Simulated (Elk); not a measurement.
# VS2: orders under biaxial strain

How does biaxial strain change the magnetic state of VS2?

Main program and level: Elk 11.2.3 (patched build); LDA (Perdew-Wang); all-electron APW+lo, Dirac cores, scalar-relativistic bands.

### Step 1. The starting structure

It takes space group P-3m1 (No. 164, trigonal). The conventional cell has a = 3.270 Å, b = 3.270 Å, c = 5.933 Å, α = 90.00°, β = 90.00°, γ = 120.00°. Nearest to V lie 6 S at 2.36 Å. Nearest to S lie 3 V at 2.36 Å. Farther neighbours and most contacts between anions are not listed.

As a file:

```cif
data_structure
_symmetry_space_group_name_H-M 'P 1'
_symmetry_Int_Tables_number 1
_cell_length_a 3.2697
_cell_length_b 3.2697
_cell_length_c 5.9331
_cell_angle_alpha 90.000
_cell_angle_beta 90.000
_cell_angle_gamma 120.000
_cell_volume 54.93
loop_
_atom_site_label
_atom_site_type_symbol
_atom_site_fract_x
_atom_site_fract_y
_atom_site_fract_z
_atom_site_occupancy
V1 V 0.00000 0.00000 0.00000 1
S2 S 0.66667 0.33333 0.76062 1
S3 S 0.33333 0.66667 0.23938 1
```

The cell comes from a database of computed structures and need not be the stable phase.

### Step 2. Factor 0.96, start ferro +

The series opens at one end, with each start in turn.

Lengths normal to c scale by the factor; c is kept. Atoms keep their fractional places. The sphere radii are fixed at values that fit the tightest cell, so that all points share one basis rule.

The last three numbers of an atom's line are a seed field in its sphere. It points against the wanted moment and shrinks by the factor reducebf each loop.

Input file elk.in:

```
! muffin-tin radii typed in the species files (bohr): S 2.0474, V 2.2336
tasks
  0

xctype
  3

rgkmax
  7.0

nempty
  14

swidth
  0.002

reducebf
  0.6

epsengy
  1e-05

maxscl
  100

lmaxi
  2

spinpol
  .true.

sppath
  './'

avec
  5.93162092722 0.00000000000 0.00000000000
  -2.96581046370 5.13693440861 0.00000000000
  0.00000000000 0.00000000000 11.21188072305

atoms
  2
  'V.in'
  1
  0.0000000000 0.0000000000 0.0000000000   0.000000 0.000000 -0.150000
  'S.in'
  2
  0.6666666700 0.3333333300 0.7606233300   0.000000 0.000000 0.000000
  0.3333333300 0.6666666700 0.2393766700   0.000000 0.000000 0.000000

ngridk
  8 8 4
```

Started as:

```
OMP_NUM_THREADS=2 elk
```

Numbers of over 12 decimals in the logs are rounded to 6 here.

The program printed:

```text
Info(gndstate): no moment of its own; a second start begins; STATE.OUT holds the state before
Info(gndstate): the second start gave no lower state; one of another order, or behind a
 stronger field, isn't excluded
Warning(gndstate): core states of species 2 leak from the muffin-tin :   0.1905779245E-03

--- INFO.OUT ---
┌─────────────────────────┐
│ Elk code version 11.2.3 │
└─────────────────────────┘

All units are atomic (Hartree, Bohr, etc.)

┌─────────────────────────────────────────────────┐
│ Ground-state run starting from atomic densities │
└─────────────────────────────────────────────────┘

Lattice vectors :
   5.931620927       0.000000000       0.000000000
  -2.965810464       5.136934409       0.000000000
   0.000000000       0.000000000       11.21188072

Species : 1 (V)
 parameters loaded from : V.in
 name : vanadium
 nuclear charge    :   -23.00000000
 electronic charge :    23.00000000
 atomic mass :    92860.67382
 muffin-tin radius :    2.233600000
 number of radial points in muffin-tin :    497
 inner part over the whole radius :   0.9822029249E-02
 number on inner part of muffin-tin    :    349
 approximate nuclear radius :   0.6897515165E-04
 number of mesh points to nuclear radius :    165
 atomic positions (lattice), magnetic fields (Cartesian) :
  1 :   0.00000000  0.00000000  0.00000000    0.00000000  0.00000000 -0.15000000

Species : 2 (S)
 parameters loaded from : S.in
 name : sulphur
 nuclear charge    :   -16.00000000
 electronic charge :    16.00000000
 atomic mass :    58450.91931
 muffin-tin radius :    2.047400000
 number of radial points in muffin-tin :    397
 inner part over the whole radius :   0.9915009230E-02
 number on inner part of muffin-tin    :    277
 approximate nuclear radius :   0.6195814986E-04
 number of mesh points to nuclear radius :    126
 atomic positions (lattice), magnetic fields (Cartesian) :
  1 :  -0.33333333  0.33333333 -0.23937667    0.00000000  0.00000000  0.00000000
  2 :   0.33333333 -0.33333333  0.23937667    0.00000000  0.00000000  0.00000000

Total number of atoms per unit cell :    3
Total muffin-tin volume :    118.5768394
 ratio of muffin-tin to unit cell volume :   0.3470915110

Spin treatment :
 spin-polarised
 global magnetic field (Cartesian) :    0.000000000       0.000000000       0.000000000
 collinear magnetisation in z-direction

Number of Bravais lattice symmetries :   24
Number of crystal symmetries         :   12
Crystal has inversion symmetry
Real symmetric eigensolver will be used

k-point grid :      8     8     4
k-point offset :    0.000000000       0.000000000       0.000000000
k-point set is reduced with full crystal symmetry group
Total number of k-points :       35

Muffin-tin radius times maximum |G+k| :    7.000000000
 using average radius
Maximum |G+k| for APW functions       :    3.318374313
Maximum (1/2)|G+k|²                   :    5.505804039
Maximum |G| for potential and density :    12.00000000
Constant for pseudocharge density :    7
 order of it for each species :   14  14
 order of it for pair densities of each species (exact exchange by exxq0 0: 14) :   11   9
Radial integration step length :    1

G-vector grid sizes :     24    24    45
Number of G-vectors :     9979

Maximum angular momentum used for
 APW functions            :    8
 outer part of muffin-tin :    6
 inner part of muffin-tin :    2

Number of empty states         :     42
Total number of valence states :    110
Total number of core states    :     30

Third-order local-orbitals added for an l without core states : T
Total number of local-orbitals :     28

Exchange-correlation functional :      3     0     0
 Perdew-Wang/Ceperley-Alder, Phys. Rev. B 45, 13244 (1992)
 gradient requirement :    0
 local density approximation (LDA)

Smearing type :    3
 Fermi-Dirac
Smearing width :   0.2000000000E-02
Effective electronic temperature (K) :    631.5500496

Mixing type :    3
 Broyden mixing, J. Phys. A: Math. Gen. 17, L317 (1984)

Kohn-Sham potential initialised from atomic data

┌──────────────────────────────┐
│ Self-consistent loop started │
└──────────────────────────────┘

┌─────────────────┐
│ Loop number : 1 │
└─────────────────┘

Energies :
 Fermi                       :     0.128090
 sum of occupied eigenvalues :     -1003.0457984358
 electron kinetic            :      1754.1124637373
 core electron kinetic       :      1644.1489768485
 Coulomb                     :     -3405.9640707851
 Coulomb potential           :     -2629.6645012996
 nuclear-nuclear             :     -257.53704141455
 electron-nuclear            :     -3674.1956456702
 Hartree                     :      525.76861629967
 Madelung                    :     -2091.1318201353
 xc potential                :     -127.45416248034
 xc effective B-field        :    -0.19798297461787E-01
 external B-field            :      0.000000
 exchange                    :     -87.920741212347
 correlation                 :     -4.406959
 electron entropic           :    -0.29268666315635E-03
 total energy                :     -1744.1795995046
 (external B-field energy excluded from total)

Density of states at Fermi energy :    21.44619596
 (states/Hartree/unit cell)

Estimated indirect band gap :   0.1987561725E-02
 from k-point 34 to k-point 10
Estimated direct band gap   :   0.1147766858E-01
 at k-point 34

Charges :
 core                        :    30.00000000
 valence                     :    25.00000000
 interstitial                :    5.371930992
 muffin-tins (core leakage)
  species : 1 (V)
   atom 1                    :    21.34402442     ( -0.3491372665E-05)
  species : 2 (S)
   atom 1                    :    14.14202229     (  0.1941155474E-03)
   atom 2                    :    14.14202229     (  0.1941155474E-03)
 total in muffin-tins        :    49.62806901
 total calculated charge     :    54.99895732
 total charge                :    55.00000000
 error                       :   0.1042675014E-02

Moments :
 interstitial                :   0.4968943390E-01
 muffin-tins
  species : 1 (V)
   atom 1                    :    1.008429520
  species : 2 (S)
   atom 1                    :  -0.8051712567E-01
   atom 2                    :  -0.8051712567E-01
 total in muffin-tins        :   0.8473952683
 total moment                :   0.8970847022

[... earlier loops left out ...]

┌──────────────────┐
│ Loop number : 41 │
└──────────────────┘

Energies :
 Fermi                       :     0.240069
 sum of occupied eigenvalues :     -997.45660840511
 electron kinetic            :      1755.7635294114
 core electron kinetic       :      1644.3528233251
 Coulomb                     :     -3406.9249203870
 Coulomb potential           :     -2631.0775166834
 nuclear-nuclear             :     -257.53704141455
 electron-nuclear            :     -3674.7165707294
 Hartree                     :      525.32869175700
 Madelung                    :     -2091.3861620453
 xc potential                :     -122.14262113306
 xc effective B-field        :    -0.50570429852915E-13
 external B-field            :      0.000000
 exchange                    :     -87.953316256888
 correlation                 :     -4.409040
 electron entropic           :    -0.82980405135826E-03
 total energy                :     -1743.5245765544
 (external B-field energy excluded from total)

Density of states at Fermi energy :    62.22505155
 (states/Hartree/unit cell)

Estimated indirect band gap :   0.2843900899E-02
 from k-point 7 to k-point 32
Estimated direct band gap   :   0.2360288198E-01
 at k-point 26

Charges :
 core                        :    30.00000000
 valence                     :    25.00000000
 interstitial                :    5.447615269
 muffin-tins (core leakage)
  species : 1 (V)
   atom 1                    :    21.38891337     ( -0.3491405973E-05)
  species : 2 (S)
   atom 1                    :    14.08173568     (  0.1905779245E-03)
   atom 2                    :    14.08173568     (  0.1905779245E-03)
 total in muffin-tins        :    49.55238473
 total calculated charge     :    54.99904902
 total charge                :    55.00000000
 error                       :   0.9509826044E-03

Moments :
 interstitial                :  -0.1668425397E-07
 muffin-tins
  species : 1 (V)
   atom 1                    :  -0.1185417381E-05
  species : 2 (S)
   atom 1                    :   0.5575399820E-06
   atom 2                    :   0.5575399820E-06
 total in muffin-tins        :  -0.7033741655E-07
 total moment                :  -0.8702167052E-07

┌──────────────────────────────┐
│ Self-consistent loop stopped │
└──────────────────────────────┘

Warning : core states of species 2 leak from the muffin-tin :   0.1905779245E-03

Wrote STATE.OUT
```

Elapsed: 3.6 min, on 2 threads of Arm Neoverse N1, shared host; peak memory 0.09 GiB; 6.9 min of CPU time.

The moments died away, and this build then starts once more from a stronger push, within the same count of loops. That gave no lower state.

The spin moment in the muffin-tin sphere vanishes on all atoms.

This step gave:

| Item | Value |
| --- | --- |
| final state | non-magnetic |

After 41 cycles the seed has died away: no moment is left.

### Step 3. Factor 0.96, start no spin polarisation

Changes to elk.in since step 2:

```diff
@@ -16,5 +16,2 @@
 
-reducebf
-  0.6
-
 epsengy
@@ -27,5 +24,2 @@
   2
-
-spinpol
-  .true.
 
@@ -43,3 +37,3 @@
   1
-  0.0000000000 0.0000000000 0.0000000000   0.000000 0.000000 -0.150000
+  0.0000000000 0.0000000000 0.0000000000   0.000000 0.000000 0.000000
   'S.in'
```

Started as:

```
OMP_NUM_THREADS=2 elk
```

The program printed:

```text
Warning(gndstate): core states of species 2 leak from the muffin-tin :   0.1905779293E-03

--- INFO.OUT ---
┌─────────────────────────┐
│ Elk code version 11.2.3 │
└─────────────────────────┘

All units are atomic (Hartree, Bohr, etc.)

┌─────────────────────────────────────────────────┐
│ Ground-state run starting from atomic densities │
└─────────────────────────────────────────────────┘

Lattice vectors :
   5.931620927       0.000000000       0.000000000
  -2.965810464       5.136934409       0.000000000
[...]
muffin-tins (core leakage)
  species : 1 (V)
   atom 1                    :    21.38891352     ( -0.3491406005E-05)
  species : 2 (S)
   atom 1                    :    14.08173562     (  0.1905779293E-03)
   atom 2                    :    14.08173562     (  0.1905779293E-03)
 total in muffin-tins        :    49.55238475
 total calculated charge     :    54.99904902
 total charge                :    55.00000000
 error                       :   0.9509825745E-03

┌──────────────────────────────┐
│ Self-consistent loop stopped │
└──────────────────────────────┘

Warning : core states of species 2 leak from the muffin-tin :   0.1905779293E-03

Wrote STATE.OUT

[key lines of the parts left out:]
total energy                :     -1743.5245760544
```

Elapsed: 17 s, on 2 threads; peak memory 0.06 GiB; 31 s of CPU time.

This step gave:

- density of states at the Fermi level: 2.287 states/eV/cell
- final state: non-magnetic (no spin polarisation)

It ends in the same state without moments as the parallel start; the 0.014 meV between them is numerical noise.

### Step 4. Factor 1.04, start ferro +

The other end of the series.

Input file elk.in:

```
! muffin-tin radii typed in the species files (bohr): S 2.0474, V 2.2336
tasks
  0

xctype
  3

rgkmax
  7.0

nempty
  14

swidth
  0.002

reducebf
  0.6

epsengy
  1e-05

maxscl
  100

lmaxi
  2

spinpol
  .true.

sppath
  './'

avec
  6.42592267115 0.00000000000 0.00000000000
  -3.21296133567 5.56501227601 0.00000000000
  0.00000000000 0.00000000000 11.21188072305

atoms
  2
  'V.in'
  1
  0.0000000000 0.0000000000 0.0000000000   0.000000 0.000000 -0.150000
  'S.in'
  2
  0.6666666700 0.3333333300 0.7606233300   0.000000 0.000000 0.000000
  0.3333333300 0.6666666700 0.2393766700   0.000000 0.000000 0.000000

ngridk
  8 8 4
```

Started as:

```
OMP_NUM_THREADS=2 elk
```

The program printed:

```text
Warning(gndstate): core states of species 2 leak from the muffin-tin :   0.1882094814E-03

--- INFO.OUT ---
┌─────────────────────────┐
│ Elk code version 11.2.3 │
└─────────────────────────┘

All units are atomic (Hartree, Bohr, etc.)

┌─────────────────────────────────────────────────┐
│ Ground-state run starting from atomic densities │
└─────────────────────────────────────────────────┘

Lattice vectors :
   6.425922671       0.000000000       0.000000000
  -3.212961336       5.565012276       0.000000000
[...]
total charge                :    55.00000000
 error                       :   0.8078477757E-03

Moments :
 interstitial                :   0.9281532665E-01
 muffin-tins
  species : 1 (V)
   atom 1                    :   0.7632453782
  species : 2 (S)
   atom 1                    :  -0.3962756949E-01
   atom 2                    :  -0.3962756949E-01
 total in muffin-tins        :   0.6839902392
 total moment                :   0.7768055659

┌──────────────────────────────┐
│ Self-consistent loop stopped │
└──────────────────────────────┘

Warning : core states of species 2 leak from the muffin-tin :   0.1882094814E-03

Wrote STATE.OUT

[key lines of the parts left out:]
total energy                :     -1743.5063405646
```

Run time: 1.7 min. Hardware: 2 threads; peak memory 0.1 GiB.

Numbers from this step:

| Item | Value |
| --- | --- |
| density of states at the Fermi level | 1.925 states/eV/cell |
| moment between the spheres | 0.09281 μB |
| magnetization | 0.7768 μB |
| final state | ferromagnetic |
| largest moment | 0.7632 μB |

After 20 cycles the largest moment stands at 0.763 μB.

### Step 5. Another try

A slip in the input shows what the program catches and what it lets pass.

Changes to elk.in since step 2:

```diff
@@ -1,5 +1,3 @@
-! muffin-tin radii typed in the species files (bohr): S 2.0474, V 2.2336
 tasks
   0
-
 xctype
@@ -23,3 +21,3 @@
 maxscl
-  100
+  50
 
@@ -35,4 +33,4 @@
 avec
-  5.93162092722 0.00000000000 0.00000000000
-  -2.96581046370 5.13693440861 0.00000000000
+  6.17877179919 0.00000000000 0.00000000000
+  -3.08938589969 5.35097334231 0.00000000000
   0.00000000000 0.00000000000 11.21188072305
```

Started as:

```
OMP_NUM_THREADS=2 elk
```

The program printed:

```text
┌─────────────────────────────────┐
│ Elk code version 11.2.3 started │
└─────────────────────────────────┘

Error(readinput): error reading tasks
(blank line required after tasks block)
```

Run time: 0.02 s. Hardware: 2 threads; peak memory 0.05 GiB.

The input was rejected at the start.

The program's message: “Error(readinput): error reading tasks”

The fault put into the input: no blank line after the tasks.

The list of tasks ends at a blank line; without it the next block is read as a task.

### Step 6. Trends

States, by row:

```csv
biaxial,ferro +,no spin polarisation
0.96,non-magnetic,non-magnetic
0.98,non-magnetic,non-magnetic
1,ferromagnetic,non-magnetic
1.02,ferromagnetic,non-magnetic
1.04,ferromagnetic,non-magnetic
```

Largest sphere moment, ferro + against biaxial:

```csv
biaxial (factor),"largest sphere moment, ferro + (μB)"
0.9600,1.2e-6
0.9800,1.8e-4
1.0000,0.357
1.0200,0.557
1.0400,0.763
```

Energy less that of the parallel start, no spin polarisation against biaxial:

```csv
biaxial (factor),"energy less that of the parallel start, no spin polarisation (meV a seeded atom)"
0.9600,0.0136
0.9800,-0.0130
1.0000,0.798
1.0200,7.76
1.0400,20.1
```

### Step 7. What came out

```json
{
  "moment, parallel start": "1.2e-6 to 0.763 μB",
  "states met from spin-polarised starts": "ferromagnetic and non-magnetic"
}
```

What this shows: The moment of the parallel start vanishes within the series: it is 1.2e-6 μB at 0.96 and 0.76 μB at 1.04. The spinless run goes from 0.0136 to 20.1 meV a seeded atom against the parallel start.

[Logs and program files are shortened in this print: banners, set-up blocks, solver, clock and traceback lines can be left out without a mark of their own.]

[Logs are printed without paths, hosts, clocks, repeated set-up lines and the standing remarks that a program may print on its own settings, such as how far it seeks lower states.]

[Hosts, paths, dates, database ids (printed as entryN), source tags and the programs' standing remarks are cut or masked in the printed files.]

[Where a cell is said to come from a database of computed structures, the database is the Materials Project.]
